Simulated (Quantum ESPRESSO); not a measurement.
# Li2O (Fm-3m): from the cell to the phonon bands

How does Li2O (Fm-3m) vibrate, and is this structure a minimum?

Method: DFT LDA, scalar-relativistic, plane waves, PseudoDojo norm-conserving pseudopotentials, in Quantum ESPRESSO 7.5.

The experiments to compare with:

“Metastable Cation-Disordered Niobium Tungsten Oxides as Li-ion Battery Anode Materials” (2023, arxiv:2306.08735) reports for Li2O, antifluorite, by Raman spectroscopy (reference compound, spectrum in the supplementary information): Raman mode (T2g) about 520 cm⁻¹ [reference compound quoted in passing for comparison; spectrum shown only in the …].

**1. The starting structure**

The structure is cubic, space group Fm-3m (No. 225). Conventional cell: a = 4.610 Å, b = 4.610 Å, c = 4.610 Å, α = 90.00°, β = 90.00°, γ = 90.00°. Nearest to Li lie 4 O at 2.00 Å. Nearest to O lie 8 Li at 2.00 Å. Farther neighbours and most contacts between anions are not listed.

**2. A probe with smearing**

Before anything dear is run, a loose run with smearing shows whether this is a metal and how far the cell is from rest.

File probe.in:

```
&control
   calculation = 'scf'
   prefix = 'x'
   outdir = './tmp'
   pseudo_dir = './pseudo'
   tprnfor = .true.
   tstress = .true.
   verbosity = 'high'
/
&system
   ibrav = 0
   nat = 3
   ntyp = 2
   ecutwfc = 92.0
   occupations = 'smearing'
   smearing = 'gaussian'
   degauss = 0.01
/
&electrons
   conv_thr = 1.0d-07
   mixing_beta = 0.7
   electron_maxstep = 100
/
ATOMIC_SPECIES
 Li      6.9400  Li.upf
 O      15.9990  O.upf
CELL_PARAMETERS angstrom
    -2.305000000    0.000000000    2.305000000
     0.000000000    2.305000000    2.305000000
    -2.305000000    2.305000000    0.000000000
ATOMIC_POSITIONS crystal
 Li     0.750000000   0.750000000   0.750000000
 Li     0.250000000   0.250000000   0.250000000
 O      0.000000000   0.000000000   0.000000000
K_POINTS automatic
 6 6 6 0 0 0
```

The run is started by

```console
$ OMP_NUM_THREADS=1 mpirun -n 4 pw.x -nk 4 -in probe.in > probe.out
```

The program printed:

```text
[banners, grids, parts of the stress and lines that vanish by symmetry left out]
Program PWSCF v.7.5
     Message from routine setup:
     using ibrav=0 with symmetry is DISCOURAGED, use correct ibrav instead
[...]
kinetic-energy cutoff     =      92.0000  Ry
     charge density cutoff     =     368.0000  Ry
     scf convergence threshold =      1.0E-07
[...]
Exchange-correlation= SLA  PW   NOGX NOGC
                           (   1   4   0   0   0   0   0)
[...]
48 Sym. Ops., with inversion, found
[...]
(     0          1          0      )
                  (     0          0          1      )
[...]
(  0.0000000  1.0000000  0.0000000 )
                  ( -0.0000000 -0.0000000  1.0000000 )
[...]
(     1          0         -1      )
                  (     0          0         -1      )
[...]
(     0          1         -1      )
                  (     0          1          0      )
[...]
( -1.0000000  0.0000000  0.0000000 )
                  (  0.0000000  1.0000000 -0.0000000 )
[...]
number of k points=    16  Gaussian smearing, width (Ry)=  0.0100
[...]
End of self-consistent calculation
[...]
the Fermi energy is     3.6562 ev
!    total energy              =     -61.75121401 Ry
[...]
convergence has been achieved in   7 iterations
[...]
atom    1 type  1   force =    -0.00000000   -0.00000000    0.00000000
     atom    2 type  1   force =     0.00000000    0.00000000   -0.00000000
     atom    3 type  2   force =    -0.00000000   -0.00000000    0.00000000
[...]
Total force =     0.000000     Total SCF correction =     0.000000
[...]
total   stress  (Ry/bohr**3)                   (kbar)     P=      -63.60
[...]
XML data file, charge density, pseudopotentials, collected wavefunctions

   JOB DONE.
```

Wall time 2.4 s (4 MPI ranks of Arm Neoverse V1, shared host); 8.2 s of CPU time.

This step gave:

```
volume per atom   : 8.164 Å³
pressure          : -6.36 GPa
gap on the k-mesh : 4.840 eV
```

A gap of 4.8 eV opens on this mesh, so the crystal is taken as an insulator; the start stands at -6.4 GPa.

**3. Relaxation**

The relaxation runs at a cutoff a fifth above that of the response, since stress converges more slowly with the basis than frequencies do. Forces and stress are brought to rest with tight thresholds.

File relax.in:

```
&control
   calculation = 'vc-relax'
   prefix = 'x'
   outdir = './tmp'
   pseudo_dir = './pseudo'
   tprnfor = .true.
   tstress = .true.
   forc_conv_thr = 2.0d-05
   etot_conv_thr = 1.0d-07
   nstep = 40
/
&system
   ibrav = 0
   nat = 3
   ntyp = 2
   ecutwfc = 110
   occupations = 'fixed'
   nbnd = 8
/
&electrons
   conv_thr = 1.0d-11
   mixing_beta = 0.7
   electron_maxstep = 100
/
&ions
/
&cell
   press_conv_thr = 0.2
/
ATOMIC_SPECIES
 Li      6.9400  Li.upf
 O      15.9990  O.upf
CELL_PARAMETERS angstrom
    -2.305000000    0.000000000    2.305000000
     0.000000000    2.305000000    2.305000000
    -2.305000000    2.305000000    0.000000000
ATOMIC_POSITIONS crystal
 Li     0.750000000   0.750000000   0.750000000
 Li     0.250000000   0.250000000   0.250000000
 O      0.000000000   0.000000000   0.000000000
K_POINTS automatic
 8 8 8 0 0 0
```

The run is started by

```console
$ OMP_NUM_THREADS=1 mpirun -n 4 pw.x -nk 4 -in relax.in > relax.out
```

The program printed:

```text
[banners, grids, parts of the stress and lines that vanish by symmetry left out]
[banner, memory and clock lines left out]
Program PWSCF v.7.5

[...]
kinetic-energy cutoff     =     110.0000  Ry
     charge density cutoff     =     440.0000  Ry
     scf convergence threshold =      1.0E-11
[...]
energy convergence thresh.=      1.0E-07
     force convergence thresh. =      2.0E-05
     press convergence thresh. =      2.0E-01
     Exchange-correlation= SLA  PW   NOGX NOGC
                           (   1   4   0   0   0   0   0)
[...]
48 Sym. Ops., with inversion, found
[...]
number of k points=    29
[...]
End of self-consistent calculation
[...]
highest occupied, lowest unoccupied level (ev):     2.4691    7.3098
!    total energy              =     -61.75122651 Ry
[...]
convergence has been achieved in  11 iterations
[...]
atom    1 type  1   force =     0.00000000    0.00000000   -0.00000000
     atom    2 type  1   force =     0.00000000   -0.00000000    0.00000000
     atom    3 type  2   force =    -0.00000000   -0.00000000   -0.00000000
     Total force =     0.000000     Total SCF correction =     0.000000
[...]
total   stress  (Ry/bohr**3)                   (kbar)     P=      -63.34
[...]
number of bfgs steps    =   0
[...]
CELL_PARAMETERS (angstrom)
[...]
ATOMIC_POSITIONS (crystal)
Li               0.7500000000        0.7500000000        0.7500000000
Li               0.2500000000        0.2500000000        0.2500000000
O                0.0000000000       -0.0000000000        0.0000000000
[...]
New effective cutoffs (rho, wfc):  448.65  112.39
[...]
End of self-consistent calculation
[...]
highest occupied, lowest unoccupied level (ev):     2.6910    7.5915
!    total energy              =     -61.75308534 Ry
[...]
convergence has been achieved in   6 iterations
[...]
atom    1 type  1   force =     0.00000000    0.00000000    0.00000000
     atom    2 type  1   force =    -0.00000000   -0.00000000   -0.00000000
     atom    3 type  2   force =     0.00000000    0.00000000   -0.00000000
     Total force =     0.000000     Total SCF correction =     0.000000
[...]
total   stress  (Ry/bohr**3)                   (kbar)     P=      -39.55
[...]
number of bfgs steps    =   1
[...]
CELL_PARAMETERS (angstrom)
[...]
ATOMIC_POSITIONS (crystal)
Li               0.7500000000        0.7500000000        0.7500000000
[...]
New effective cutoffs (rho, wfc):  463.66  116.15
[...]
End of self-consistent calculation
[...]
highest occupied, lowest unoccupied level (ev):     3.0448    8.0350
!    total energy              =     -61.75408264 Ry
[...]
convergence has been achieved in   9 iterations
[...]
atom    1 type  1   force =     0.00000000    0.00000000   -0.00000000
     atom    2 type  1   force =    -0.00000000   -0.00000000    0.00000000
     atom    3 type  2   force =    -0.00000000    0.00000000    0.00000000
     Total force =     0.000000     Total SCF correction =     0.000000
[...]
total   stress  (Ry/bohr**3)                   (kbar)     P=        3.26
[...]
number of bfgs steps    =   2
[...]
CELL_PARAMETERS (angstrom)
[...]
ATOMIC_POSITIONS (crystal)
[...]
New effective cutoffs (rho, wfc):  462.52  115.86
[...]
End of self-consistent calculation
[...]
highest occupied, lowest unoccupied level (ev):     3.0178    8.0013
!    total energy              =     -61.75408841 Ry
[...]
convergence has been achieved in   5 iterations
[...]
atom    1 type  1   force =     0.00000000    0.00000000   -0.00000000
     atom    2 type  1   force =     0.00000000    0.00000000    0.00000000
     atom    3 type  2   force =    -0.00000000   -0.00000000    0.00000000
     Total force =     0.000000     Total SCF correction =     0.000000
[...]
total   stress  (Ry/bohr**3)                   (kbar)     P=       -0.23
[...]
number of bfgs steps    =   3
[...]
CELL_PARAMETERS (angstrom)
[...]
ATOMIC_POSITIONS (crystal)
[...]
New effective cutoffs (rho, wfc):  462.60  115.88
[...]
End of self-consistent calculation
[...]
highest occupied, lowest unoccupied level (ev):     3.0195    8.0035
!    total energy              =     -61.75408844 Ry
[...]
convergence has been achieved in   4 iterations
[...]
atom    1 type  1   force =    -0.00000000   -0.00000000   -0.00000000
     atom    2 type  1   force =    -0.00000000   -0.00000000    0.00000000
     atom    3 type  2   force =     0.00000000    0.00000000    0.00000000
     Total force =     0.000000     Total SCF correction =     0.000000
[...]
total   stress  (Ry/bohr**3)                   (kbar)     P=       -0.00
[...]
bfgs converged in   5 scf cycles and   4 bfgs steps
[...]
End of BFGS Geometry Optimization
     Final enthalpy           =     -61.7540884388 Ry
     File ./tmp/x.bfgs deleted, as requested
[...]
CELL_PARAMETERS (angstrom)
[...]
ATOMIC_POSITIONS (crystal)
[...]
Li               0.2500000000        0.2500000000        0.2500000000
O               -0.0000000000        0.0000000000        0.0000000000
[...]
Final scf calculation at the relaxed structure.
[...]
kinetic-energy cutoff     =     110.0000  Ry
     charge density cutoff     =     440.0000  Ry
     scf convergence threshold =      1.0E-13
[...]
press convergence thresh. =      2.0E-01
     Exchange-correlation= SLA  PW   NOGX NOGC
                           (   1   4   0   0   0   0   0)
[...]
48 Sym. Ops., with inversion, found
[...]
number of k points=    29
[...]
End of self-consistent calculation
[...]
highest occupied, lowest unoccupied level (ev):     3.0195    8.0035
!    total energy              =     -61.75408629 Ry
[...]
convergence has been achieved in  13 iterations
[...]
atom    1 type  1   force =    -0.00000000    0.00000000   -0.00000000
     atom    2 type  1   force =     0.00000000    0.00000000    0.00000000
     atom    3 type  2   force =     0.00000000    0.00000000   -0.00000000
     Total force =     0.000000     Total SCF correction =     0.000000
[...]
total   stress  (Ry/bohr**3)                   (kbar)     P=        0.01
[...]
XML data file, charge density, pseudopotentials, collected wavefunctions
```

Elapsed: 24 s, on 4 MPI ranks.

The steps of the relaxation:

| step | energy less that of the first step (eV) | largest force (eV/Å) | pressure (GPa) | volume (Å³) |
| --- | --- | --- | --- | --- |
| 1 | 0.0000 | 0.0000 | -6.33 | 24.49 |
| 2 | -0.0253 | 0.0000 | -3.95 | 23.71 |
| 3 | -0.0389 | 0.0000 | 0.33 | 22.57 |
| 4 | -0.0389 | 0.0000 | -0.02 | 22.65 |
| 5 | -0.0389 | 0.0000 | 0.00 | 22.65 |
| 6 | -0.0389 | 0.0000 | 0.00 | 22.65 |

```
conventional cell, symmetrised  before  after  change
                         a (Å)   4.610  4.491  -2.6 %
                         b (Å)   4.610  4.491  -2.6 %
                         c (Å)   4.610  4.491  -2.6 %
              volume (Å³/atom)    8.16   7.55  -7.5 %
```

Final coordinates:

```xyz
3
Lattice="-2.2455 0.0000 2.2455 0.0000 2.2455 2.2455 -2.2455 2.2455 0.0000" Properties=species:S:1:pos:R:3 pbc="T T T"
Li   -3.3683    3.3683    3.3683
Li   -1.1228    1.1228    1.1228
O     0.0000    0.0000    0.0000
```

The last row of the table of steps is pw.x's closing run on a basis chosen anew for the final cell, so its energy can jump.

This step gave:

```yaml
volume_per_atom: 7.549 Å³
pressure: 0.001 GPa
gap_on_the_k_mesh: 4.984 eV
```

The volume changes by -7.5 % from the cell with which this run began.

**4. Self-consistent run for the response**

Perturbation theory inherits every error of the wavefunctions, so the threshold is set near the limit of the arithmetic. With a gap, occupations are fixed, which also allows the response to an electric field.

File scf.in:

```
&control
   calculation = 'scf'
   prefix = 'x'
   outdir = './tmp'
   pseudo_dir = './pseudo'
   tprnfor = .true.
   tstress = .true.
/
&system
   ibrav = 0
   nat = 3
   ntyp = 2
   ecutwfc = 92.0
   occupations = 'fixed'
   nbnd = 8
/
&electrons
   conv_thr = 1.0d-12
   mixing_beta = 0.7
   electron_maxstep = 100
/
ATOMIC_SPECIES
 Li      6.9400  Li.upf
 O      15.9990  O.upf
CELL_PARAMETERS angstrom
    -2.245539537    0.000000000    2.245539537
     0.000000000    2.245539537    2.245539537
    -2.245539537    2.245539537    0.000000000
ATOMIC_POSITIONS crystal
 Li     0.750000000   0.750000000   0.750000000
 Li     0.250000000   0.250000000   0.250000000
 O      0.000000000   0.000000000   0.000000000
K_POINTS automatic
 8 8 8 0 0 0
```

The run is started by

```console
$ OMP_NUM_THREADS=1 mpirun -n 4 pw.x -nk 4 -in scf.in > scf.out
```

The program printed:

```text
[banners, grids, parts of the stress and lines that vanish by symmetry left out]
[banner, memory and clock lines left out]
Program PWSCF v.7.5

[...]
kinetic-energy cutoff     =      92.0000  Ry
     charge density cutoff     =     368.0000  Ry
     scf convergence threshold =      1.0E-12
[...]
Exchange-correlation= SLA  PW   NOGX NOGC
                           (   1   4   0   0   0   0   0)
[...]
48 Sym. Ops., with inversion, found
[...]
number of k points=    29
[...]
End of self-consistent calculation
[...]
highest occupied, lowest unoccupied level (ev):     3.0196    8.0035
!    total energy              =     -61.75407661 Ry
[...]
convergence has been achieved in  12 iterations
[...]
atom    1 type  1   force =     0.00000000   -0.00000000    0.00000000
     atom    2 type  1   force =     0.00000000    0.00000000   -0.00000000
     atom    3 type  2   force =    -0.00000000    0.00000000   -0.00000000
     Total force =     0.000000     Total SCF correction =     0.000000
[...]
total   stress  (Ry/bohr**3)                   (kbar)     P=       -0.02
[...]
XML data file, charge density, pseudopotentials, collected wavefunctions
```

The job ended after 4 s (4 MPI ranks).

Read from the output:

| Item | Value |
| --- | --- |
| pressure | -0.002 GPa |

The cell stands at -0.002 GPa, close enough for phonons.

(Continued in part 2 of 5.)

[Host names and launcher messages were left out of these logs when they were recorded.]

[Logs are printed without paths, hosts, clocks, repeated set-up lines and the standing remarks that a program may print on its own settings, such as how far it seeks lower states.]

[Hosts, paths, dates, database ids (printed as entryN), source tags and the programs' standing remarks are cut or masked in the printed files.]
